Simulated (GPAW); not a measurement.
# HfS2 (P-3m1): the S K absorption edge

Aim: the near-edge shape at the S K edge of HfS2 (P-3m1), and what the core hole does to it.

Main program and level: GPAW 26.7.0; X-ray absorption from dipole matrix elements to empty bands, plane-wave PAW LDA, without spin-orbit coupling.

Report form: the programs' logs are mostly left out.

## Step 1: Starting point

The structure is trigonal, space group P-3m1 (No. 164). The conventional cell has a = 3.640 Å, b = 3.640 Å, c = 6.056 Å, α = 90.00°, β = 90.00°, γ = 120.00°. Nearest to Hf lie 6 S at 2.54 Å. Nearest to S lie 3 Hf at 2.54 Å. Farther neighbours and most contacts between anions are not listed.

## Step 2: Ground state of the crystal

The ground state comes first: it tells whether the system has a gap, which decides how the excited electron is treated.

Input file scf.py:

```python
import numpy as np
from ase import Atoms
from ase.parallel import parprint, paropen
from gpaw import GPAW, PW, FermiDirac, Mixer, MixerDif, setup_paths
from gpaw.test import gen
setup_paths.insert(0, '.')
gen('S', name='nch1s', xcname='LDA', corehole=(1, 0, 0), write_xml=True)
from gpaw.mpi import world
world.barrier()

atoms = Atoms('HfS2',
    cell=[[3.63966418, 0, 0],
     [-1.81983209, 3.15204164, 0],
     [0, 0, 6.05556247]],
    scaled_positions=[[0, 0, 0],
     [0.33333333, 0.66666667, 0.23604795],
     [0.66666667, 0.33333333, 0.76395205]],
    pbc=True)
atoms.calc = calc = GPAW(legacy_gpaw=True, mode=PW(430, force_complex_dtype=True), xc='LDA', setups={1: 'nch1s'},
    kpts={'size': (8, 8, 4), 'gamma': True}, occupations=FermiDirac(0.05),
    charge=0, mixer=Mixer(0.1, 5, 50), maxiter=150,
    convergence={'density': 0.0001, 'eigenstates': 1e-6}, txt='scf.txt')
energy = atoms.get_potential_energy() + calc.get_reference_energy()
ef = calc.get_fermi_level()
out = dict(energy=energy, fermi=ef, forces=atoms.get_forces().tolist())
parprint(f'all-electron energy {energy:.4f} eV, Fermi level {ef:.4f} eV')
ev = np.array([[calc.get_eigenvalues(k, s) for k in range(len(calc.get_ibz_k_points()))] for s in range(calc.get_number_of_spins())])
out['homo'], out['lumo'], out['counts'] = ev[ev < ef].max(), ev[ev > ef].min(), sorted(set((ev < ef).sum((0, 2)).tolist()))
out['filled'] = (ev[:, 0] < ef).sum(1).tolist()
import json
with paropen('out.json', 'w') as f:
    json.dump(out, f)
```

On the command line:

```
$ OMP_NUM_THREADS=1 mpirun -n 4 gpaw python scf.py
```

Run time: 7.5 s. Hardware: 4 MPI ranks of Intel Xeon Platinum 8375C at 2.90GHz (Ice Lake), shared host; peak memory 0.18 GiB.

The mesh shows a gap of 1.03 eV, so the hole is first treated in a charged cell, without the excited electron.

## Step 3: Spectrum without a core hole, S atom 2

This cheap baseline ignores the attraction of the hole: it shows the absorber's empty states as they are in the ground state. The data set with a hole of occupation 0 only carries the core orbital.

The absorber has 3 Hf at 2.54 Å (pyramidal, site symmetry 3m).

Input file xas.py:

```python
import numpy as np
from ase import Atoms
from ase.parallel import parprint, paropen
from gpaw import GPAW, PW, FermiDirac, Mixer, MixerDif, setup_paths
from gpaw.test import gen
setup_paths.insert(0, '.')
gen('S', name='nch1s', xcname='LDA', corehole=(1, 0, 0), write_xml=True)
from gpaw.mpi import world
world.barrier()

atoms = Atoms('HfS2',
    cell=[[3.63966418, 0, 0],
     [-1.81983209, 3.15204164, 0],
     [0, 0, 6.05556247]],
    scaled_positions=[[0, 0, 0],
     [0.33333333, 0.66666667, 0.23604795],
     [0.66666667, 0.33333333, 0.76395205]],
    pbc=True)
atoms.calc = calc = GPAW(legacy_gpaw=True, mode=PW(430, force_complex_dtype=True), xc='LDA', setups={1: 'nch1s'},
    kpts={'size': (8, 8, 4), 'gamma': True}, occupations=FermiDirac(0.02),
    charge=0, mixer=Mixer(0.1, 5, 50), maxiter=150,
    convergence={'density': 0.0001, 'eigenstates': 1e-6}, txt='scf.txt')
energy = atoms.get_potential_energy() + calc.get_reference_energy()
ef = calc.get_fermi_level()
out = dict(energy=energy, fermi=ef, forces=atoms.get_forces().tolist())
parprint(f'all-electron energy {energy:.4f} eV, Fermi level {ef:.4f} eV')
ev = np.array([[calc.get_eigenvalues(k, s) for k in range(len(calc.get_ibz_k_points()))] for s in range(calc.get_number_of_spins())])
out['homo'], out['lumo'], out['counts'] = ev[ev < ef].max(), ev[ev > ef].min(), sorted(set((ev < ef).sum((0, 2)).tolist()))
out['filled'] = (ev[:, 0] < ef).sum(1).tolist()

from ase.units import Ha
from gpaw.xas import dipole_matrix_elements
nb = int(calc.get_number_of_electrons() / 2) + 50
top, nb = nb, nb + 8 + nb // 12
nscf = calc.fixed_density(kpts={'size': (7, 7, 4), 'gamma': True}, nbands=nb,
    convergence={'bands': top, 'eigenstates': 5e-3}, maxiter=60, txt='nscf.txt')
cell = atoms.cell.array
ops = [cell.T @ U.T @ np.linalg.inv(cell.T) for U in nscf.wfs.kd.symmetry.op_scc]
filled = [12]  # bands filled in the ground state, by spin
E = np.arange(-25, 34, 0.1)
fwhm = np.interp(E, [4, 25], [0.9, 3.5])
Y, X, zero, highest = 0, 0, 1e9, 1e9
for spin in range(nscf.get_number_of_spins()):
    wfs = nscf.wfs
    mine = wfs.bd.get_slice()  # this rank's bands
    A = dipole_matrix_elements(wfs.setups[1])
    eps = np.zeros((wfs.kd.nibzkpts, nb))
    d = np.zeros((3, A.shape[1], wfs.kd.nibzkpts, nb), complex)
    for kpt in wfs.kpt_u:
        if kpt.s == spin and 1 in kpt.P_ani:
            eps[kpt.k, mine] = kpt.eps_n * Ha
            d[:, :, kpt.k, mine] = (kpt.weight * wfs.nspins / 2) ** 0.5 * np.inner(A, kpt.P_ani[1])
    world.sum(eps)
    world.sum(d)
    T = np.einsum('amkn,bmkn->abkn', d, d.conj()).real
    T = sum(np.einsum('ai,ijkn,bj->abkn', R, T, R) for R in ops) / len(ops)
    empty = np.ones_like(eps, bool) & (np.arange(nb) >= filled[spin])
    zero, highest = min(zero, eps[empty].min()), min(highest, eps[:, top - 1].min())
    lines = [(eps, T, empty)] if spin == 0 else lines + [(eps, T, empty)]
for eps, T, empty in lines:
    f = np.einsum('aakn->akn', T).reshape(3, -1)
    x = eps.ravel() - zero
    w = np.interp(x, E, fwhm) / 2.35482
    g = np.exp(-0.5 * ((E[:, None] - x) / w) ** 2) / (w * (2 * np.pi) ** 0.5)
    Y = Y + (f * empty.ravel()) @ g.T
    X = X + (f * ~empty.ravel()) @ g.T
out.update(E=E.round(2).tolist(), xas=Y.tolist(), xes=X.tolist(), zero=zero, valid=highest - zero, nk=len(eps), nb=nb)
for i in range(0, len(E), 10):
    parprint(f'{E[i]:7.2f}', *(f'{v:10.3e}' for v in Y[:, i]))
import json
with paropen('out.json', 'w') as f:
    json.dump(out, f)
```

On the command line:

```
$ OMP_NUM_THREADS=1 mpirun -n 4 gpaw python xas.py
```

It took 13 s on 4 MPI ranks; peak memory 0.22 GiB.

The S K spectrum, S atom 2, no core hole (energy from the lowest empty level; intensity scaled to a mean of 1 over the first 20 eV; polarised curves are means over the symmetry-equivalent atoms):

```
E (eV)  isotropic  ε ⊥ c  ε ∥ c
  -2.0       0.00   0.00   0.00
  -1.5       0.00   0.00   0.00
  -1.0       0.00   0.00   0.01
  -0.5       0.05   0.01   0.12
   0.0       0.24   0.10   0.52
   0.5       0.57   0.38   0.97
   1.0       0.80   0.68   1.03
   1.5       0.79   0.80   0.76
   2.0       0.99   0.96   1.06
   2.5       1.03   0.93   1.24
   3.0       0.55   0.48   0.70
   3.5       0.37   0.45   0.23
   4.0       0.96   1.23   0.44
   4.5       1.35   1.70   0.64
   5.0       1.14   1.33   0.75
   5.5       0.98   0.94   1.07
   6.0       1.23   1.10   1.48
   6.5       1.46   1.37   1.65
   7.0       1.32   1.33   1.31
   7.5       1.15   1.20   1.07
   8.0       1.20   1.20   1.18
   8.5       1.36   1.33   1.44
   9.0       1.53   1.51   1.58
   9.5       1.61   1.65   1.53
  10.0       1.59   1.67   1.43
  10.5       1.50   1.57   1.36
  11.0       1.33   1.37   1.24
  11.5       1.08   1.10   1.03
  12.0       0.85   0.86   0.82
  12.5       0.72   0.74   0.69
  13.0       0.69   0.72   0.65
  13.5       0.71   0.74   0.66
  14.0       0.75   0.78   0.69
  14.5       0.78   0.81   0.72
  15.0       0.82   0.85   0.76
  15.5       0.85   0.87   0.82
  16.0       0.89   0.88   0.90
  16.5       0.91   0.87   0.98
  17.0       0.92   0.86   1.04
  17.5       0.92   0.86   1.06
  18.0       0.92   0.86   1.04
  18.5       0.91   0.87   1.00
  19.0       0.90   0.88   0.94
  19.5       0.88   0.88   0.88
  20.0       0.86   0.88   0.83
  20.5       0.85   0.87   0.79
  21.0       0.83   0.85   0.78
  21.5       0.80   0.82   0.77
  22.0       0.78   0.78   0.78
  22.5       0.75   0.74   0.79
  23.0       0.73   0.70   0.78
  23.5       0.70   0.68   0.76
  24.0       0.68   0.66   0.73
  24.5       0.67   0.66   0.70
  25.0       0.67   0.67   0.68
  25.5       0.68   0.69   0.67
  26.0       0.70   0.71   0.68
  26.5       0.72   0.73   0.70
  27.0       0.73   0.74   0.71
  27.5       0.74   0.74   0.73
  28.0       0.74   0.74   0.74
  28.5       0.74   0.73   0.75
  29.0       0.75   0.73   0.77
  29.5       0.77   0.75   0.80
  30.0       0.80   0.78   0.84
  30.5       0.85   0.83   0.89
  31.0       0.91   0.90   0.94
  31.5       0.98   0.97   0.99
  32.0       1.05   1.05   1.04
```

Main maxima below 24 eV (height): 2.3 eV (1.08), 4.5 eV (1.35), 6.5 eV (1.46), 9.6 eV (1.61) and 17.5 eV (0.92). A K edge sees empty p states; the first features are S p mixed into the empty d states of the Hf neighbours, and the broad ones above probably into the cations' higher empty bands.

The same matrix elements for filled bands give the S K emission of S atom 2 (ground-state approximation; energy from the lowest empty level, largest value 1):

```
E (eV)  emission
-24.00      0.00
-23.25      0.00
-22.50      0.00
-21.75      0.00
-21.00      0.00
-20.25      0.00
-19.50      0.00
-18.75      0.00
-18.00      0.00
-17.25      0.00
-16.50      0.00
-15.75      0.00
-15.00      0.00
-14.25      0.00
-13.50      0.00
-12.75      0.01
-12.00      0.00
-11.25      0.00
-10.50      0.00
 -9.75      0.00
 -9.00      0.00
 -8.25      0.00
 -7.50      0.00
 -6.75      0.00
 -6.00      0.11
 -5.25      0.36
 -4.50      0.63
 -3.75      0.90
 -3.00      0.89
 -2.25      0.84
 -1.50      0.47
 -0.75      0.08
  0.00      0.00
  0.75      0.00
  1.50      0.00
  2.25      0.00
  3.00      0.00
```

Emission maxima: -3.4 eV (1.00).

## Step 4: Supercell without a hole, the energy reference

The photon energy needs a difference of total energies, so the cell and mesh of the coming hole run are first run without a hole.

scf.py, as its differences from that of step 2:

```diff
@@ -10,12 +10,18 @@
 
-atoms = Atoms('HfS2',
-    cell=[[3.63966418, 0, 0],
-     [-1.81983209, 3.15204164, 0],
-     [0, 0, 6.05556247]],
+atoms = Atoms('Hf3S6',
+    cell=[[0, -6.30408328, 0],
+     [5.45949627, -3.15204164, 0],
+     [-1.81983209, 3.15204164, 6.05556247]],
     scaled_positions=[[0, 0, 0],
-     [0.33333333, 0.66666667, 0.23604795],
-     [0.66666667, 0.33333333, 0.76395205]],
+     [0.33333333, 0.33333333, 0],
+     [0.66666667, 0.66666667, 0],
+     [0.74534932, 0.07868265, 0.23604795],
+     [0.07868265, 0.41201598, 0.23604795],
+     [0.41201598, 0.74534932, 0.23604795],
+     [0.92131735, 0.58798402, 0.76395205],
+     [0.25465068, 0.92131735, 0.76395205],
+     [0.58798402, 0.25465068, 0.76395205]],
     pbc=True)
-atoms.calc = calc = GPAW(legacy_gpaw=True, mode=PW(430, force_complex_dtype=True), xc='LDA', setups={1: 'nch1s'},
-    kpts={'size': (8, 8, 4), 'gamma': True}, occupations=FermiDirac(0.05),
+atoms.calc = calc = GPAW(legacy_gpaw=True, mode=PW(430, force_complex_dtype=True), xc='LDA', setups={3: 'nch1s'},
+    kpts={'size': (4, 4, 4), 'gamma': True}, occupations=FermiDirac(0.02),
     charge=0, mixer=Mixer(0.1, 5, 50), maxiter=150,
```

On the command line:

```
$ OMP_NUM_THREADS=1 mpirun -n 4 gpaw python scf.py
```

Elapsed: 30 s, on 4 MPI ranks; peak memory 0.28 GiB.

Reference energy: -1293938.661 eV with the cores included.

## Step 5: Spectrum with FCH, S atom 2

The holes are 6.3 Å apart. In GPAW the data set carries the hole's charge, so charge=0 means a charged cell and charge=-1 a neutral one. The excited electron is left out and a uniform background balances the charge. After the field has converged, empty bands are computed with the density fixed and the dipole matrix elements are summed.

xas.py, as its differences from that of step 3:

```diff
@@ -6,3 +6,3 @@
 setup_paths.insert(0, '.')
-gen('S', name='nch1s', xcname='LDA', corehole=(1, 0, 0), write_xml=True)
+gen('S', name='fch1s', xcname='LDA', corehole=(1, 0, 1), write_xml=True)
 from gpaw.mpi import world
@@ -10,12 +10,18 @@
 
-atoms = Atoms('HfS2',
-    cell=[[3.63966418, 0, 0],
-     [-1.81983209, 3.15204164, 0],
-     [0, 0, 6.05556247]],
+atoms = Atoms('Hf3S6',
+    cell=[[0, -6.30408328, 0],
+     [5.45949627, -3.15204164, 0],
+     [-1.81983209, 3.15204164, 6.05556247]],
     scaled_positions=[[0, 0, 0],
-     [0.33333333, 0.66666667, 0.23604795],
-     [0.66666667, 0.33333333, 0.76395205]],
+     [0.33333333, 0.33333333, 0],
+     [0.66666667, 0.66666667, 0],
+     [0.74534932, 0.07868265, 0.23604795],
+     [0.07868265, 0.41201598, 0.23604795],
+     [0.41201598, 0.74534932, 0.23604795],
+     [0.92131735, 0.58798402, 0.76395205],
+     [0.25465068, 0.92131735, 0.76395205],
+     [0.58798402, 0.25465068, 0.76395205]],
     pbc=True)
-atoms.calc = calc = GPAW(legacy_gpaw=True, mode=PW(430, force_complex_dtype=True), xc='LDA', setups={1: 'nch1s'},
-    kpts={'size': (8, 8, 4), 'gamma': True}, occupations=FermiDirac(0.02),
+atoms.calc = calc = GPAW(legacy_gpaw=True, mode=PW(430, force_complex_dtype=True), xc='LDA', setups={3: 'fch1s'},
+    kpts={'size': (4, 4, 4), 'gamma': True}, occupations=FermiDirac(0.02),
     charge=0, mixer=Mixer(0.1, 5, 50), maxiter=150,
@@ -32,5 +38,5 @@
 from gpaw.xas import dipole_matrix_elements
-nb = int(calc.get_number_of_electrons() / 2) + 50
+nb = int(calc.get_number_of_electrons() / 2) + 142
 top, nb = nb, nb + 8 + nb // 12
-nscf = calc.fixed_density(kpts={'size': (7, 7, 4), 'gamma': True}, nbands=nb,
+nscf = calc.fixed_density(kpts={'size': (5, 5, 5), 'gamma': True}, nbands=nb,
     convergence={'bands': top, 'eigenstates': 5e-3}, maxiter=60, txt='nscf.txt')
@@ -38,4 +44,4 @@
 ops = [cell.T @ U.T @ np.linalg.inv(cell.T) for U in nscf.wfs.kd.symmetry.op_scc]
-filled = [12]  # bands filled in the ground state, by spin
-E = np.arange(-25, 34, 0.1)
+filled = [36]  # bands filled in the ground state, by spin
+E = np.arange(-6, 34, 0.1)
 fwhm = np.interp(E, [4, 25], [0.9, 3.5])
@@ -45,3 +51,3 @@
     mine = wfs.bd.get_slice()  # this rank's bands
-    A = dipole_matrix_elements(wfs.setups[1])
+    A = dipole_matrix_elements(wfs.setups[3])
     eps = np.zeros((wfs.kd.nibzkpts, nb))
@@ -49,5 +55,5 @@
     for kpt in wfs.kpt_u:
-        if kpt.s == spin and 1 in kpt.P_ani:
+        if kpt.s == spin and 3 in kpt.P_ani:
             eps[kpt.k, mine] = kpt.eps_n * Ha
-            d[:, :, kpt.k, mine] = (kpt.weight * wfs.nspins / 2) ** 0.5 * np.inner(A, kpt.P_ani[1])
+            d[:, :, kpt.k, mine] = (kpt.weight * wfs.nspins / 2) ** 0.5 * np.inner(A, kpt.P_ani[3])
     world.sum(eps)
```

On the command line:

```
$ OMP_NUM_THREADS=1 mpirun -n 4 gpaw python xas.py
```

Elapsed: 2.9 min, on 4 MPI ranks; peak memory 0.65 GiB.

The S K spectrum, S atom 2, full core hole (charged cell) (energy from the lowest empty level; intensity scaled to a mean of 1 over the first 20 eV; polarised curves are means over the symmetry-equivalent atoms):

```
E (eV)  isotropic  ε ⊥ c  ε ∥ c
  -2.0       0.00   0.00   0.00
  -1.5       0.00   0.00   0.00
  -1.0       0.00   0.00   0.00
  -0.5       0.04   0.02   0.09
   0.0       0.23   0.13   0.42
   0.5       0.52   0.42   0.72
   1.0       0.70   0.68   0.74
   1.5       0.83   0.87   0.75
   2.0       1.08   1.06   1.12
   2.5       0.94   0.84   1.16
   3.0       0.48   0.45   0.55
   3.5       0.90   1.08   0.55
   4.0       1.95   2.40   1.04
   4.5       1.61   1.86   1.10
   5.0       1.13   1.00   1.39
   5.5       1.22   1.03   1.60
   6.0       1.38   1.33   1.49
   6.5       1.27   1.37   1.06
   7.0       1.04   1.17   0.79
   7.5       1.04   1.10   0.94
   8.0       1.27   1.27   1.27
   8.5       1.48   1.49   1.46
   9.0       1.57   1.61   1.48
   9.5       1.51   1.57   1.40
  10.0       1.35   1.39   1.27
  10.5       1.15   1.17   1.11
  11.0       0.96   0.97   0.95
  11.5       0.79   0.80   0.79
  12.0       0.68   0.68   0.67
  12.5       0.63   0.63   0.62
  13.0       0.64   0.64   0.62
  13.5       0.68   0.70   0.65
  14.0       0.74   0.77   0.69
  14.5       0.80   0.83   0.73
  15.0       0.84   0.87   0.80
  15.5       0.88   0.88   0.89
  16.0       0.91   0.86   0.99
  16.5       0.92   0.85   1.06
  17.0       0.92   0.84   1.10
  17.5       0.92   0.84   1.08
  18.0       0.91   0.85   1.03
  18.5       0.90   0.87   0.97
  19.0       0.90   0.89   0.91
  19.5       0.89   0.91   0.86
  20.0       0.88   0.91   0.83
  20.5       0.87   0.90   0.81
  21.0       0.85   0.87   0.81
  21.5       0.82   0.83   0.82
  22.0       0.80   0.79   0.82
  22.5       0.78   0.75   0.82
  23.0       0.76   0.74   0.81
  23.5       0.75   0.73   0.79
  24.0       0.75   0.74   0.76
  24.5       0.75   0.76   0.75
  25.0       0.76   0.78   0.74
  25.5       0.77   0.79   0.74
  26.0       0.79   0.81   0.75
  26.5       0.80   0.82   0.78
  27.0       0.82   0.83   0.81
  27.5       0.84   0.84   0.84
  28.0       0.86   0.85   0.88
  28.5       0.89   0.87   0.92
  29.0       0.93   0.91   0.97
  29.5       0.99   0.96   1.03
  30.0       1.05   1.03   1.08
  30.5       1.12   1.11   1.14
  31.0       1.19   1.19   1.19
  31.5       1.25   1.26   1.23
  32.0       1.30   1.32   1.26
```

Main maxima below 24 eV (height): 2.1 eV (1.10), 4.1 eV (2.00), 6.1 eV (1.39), 9.1 eV (1.57) and 16.9 eV (0.92). 

The hole costs E(hole) − E(ground) = 2467.59 eV, and the lowest empty level of the hole cell on the spectrum's mesh lies at 5.62 eV, which puts the zero at 2473.22 eV. One term is added: -16.82 eV, since the hole is spin-paired here and a spin-polarised one costs that much less in the free atom (computed apart). The photon energy is then 2456.40 eV. The functional and the charged cell's background leave an error in such absolute values: in the free atom LDA prices this hole 9.1 eV below PBE (computed apart), and PBE is itself good to a few eV.

## Step 6: Reference energy of the cell

The cell and mesh change for the next run, so it gets a reference energy of its own.

scf.py, as its differences from that of step 4:

```diff
@@ -10,18 +10,12 @@
 
-atoms = Atoms('Hf3S6',
-    cell=[[0, -6.30408328, 0],
-     [5.45949627, -3.15204164, 0],
-     [-1.81983209, 3.15204164, 6.05556247]],
+atoms = Atoms('HfS2',
+    cell=[[1.81983209, -3.15204164, 0],
+     [-1.81983209, -3.15204164, 0],
+     [0, 0, -6.05556247]],
     scaled_positions=[[0, 0, 0],
-     [0.33333333, 0.33333333, 0],
-     [0.66666667, 0.66666667, 0],
-     [0.74534932, 0.07868265, 0.23604795],
-     [0.07868265, 0.41201598, 0.23604795],
-     [0.41201598, 0.74534932, 0.23604795],
-     [0.92131735, 0.58798402, 0.76395205],
-     [0.25465068, 0.92131735, 0.76395205],
-     [0.58798402, 0.25465068, 0.76395205]],
+     [0.66666667, 0.66666667, 0.76395205],
+     [0.33333333, 0.33333333, 0.23604795]],
     pbc=True)
-atoms.calc = calc = GPAW(legacy_gpaw=True, mode=PW(430, force_complex_dtype=True), xc='LDA', setups={3: 'nch1s'},
-    kpts={'size': (4, 4, 4), 'gamma': True}, occupations=FermiDirac(0.02),
+atoms.calc = calc = GPAW(legacy_gpaw=True, mode=PW(430, force_complex_dtype=True), xc='LDA', setups={1: 'nch1s'},
+    kpts={'size': (6, 6, 3), 'gamma': True}, occupations=FermiDirac(0.02),
     charge=0, mixer=Mixer(0.1, 5, 50), maxiter=150,
```

On the command line:

```
$ OMP_NUM_THREADS=1 mpirun -n 4 gpaw python scf.py
```

Run time: 5.6 s. Hardware: 4 MPI ranks; peak memory 0.18 GiB; 22 s of CPU time.

(Continued in part 2 of 2.)

[Logs are printed without paths, hosts, clocks, repeated set-up lines and the standing remarks that a program may print on its own settings, such as how far it seeks lower states.]

[Hosts, paths, dates, database ids (printed as entryN), source tags and the programs' standing remarks are cut or masked in the printed files.]

[Lists of maxima count a maximum above −3 eV only where it reaches 4 % of the highest in the window and stands out from its surroundings by 2 % of it (1.5 % where it reaches 55 %); shoulders and weaker maxima are passed over, and of the rest the first, up to two pre-edge ones and the few strongest are named.]
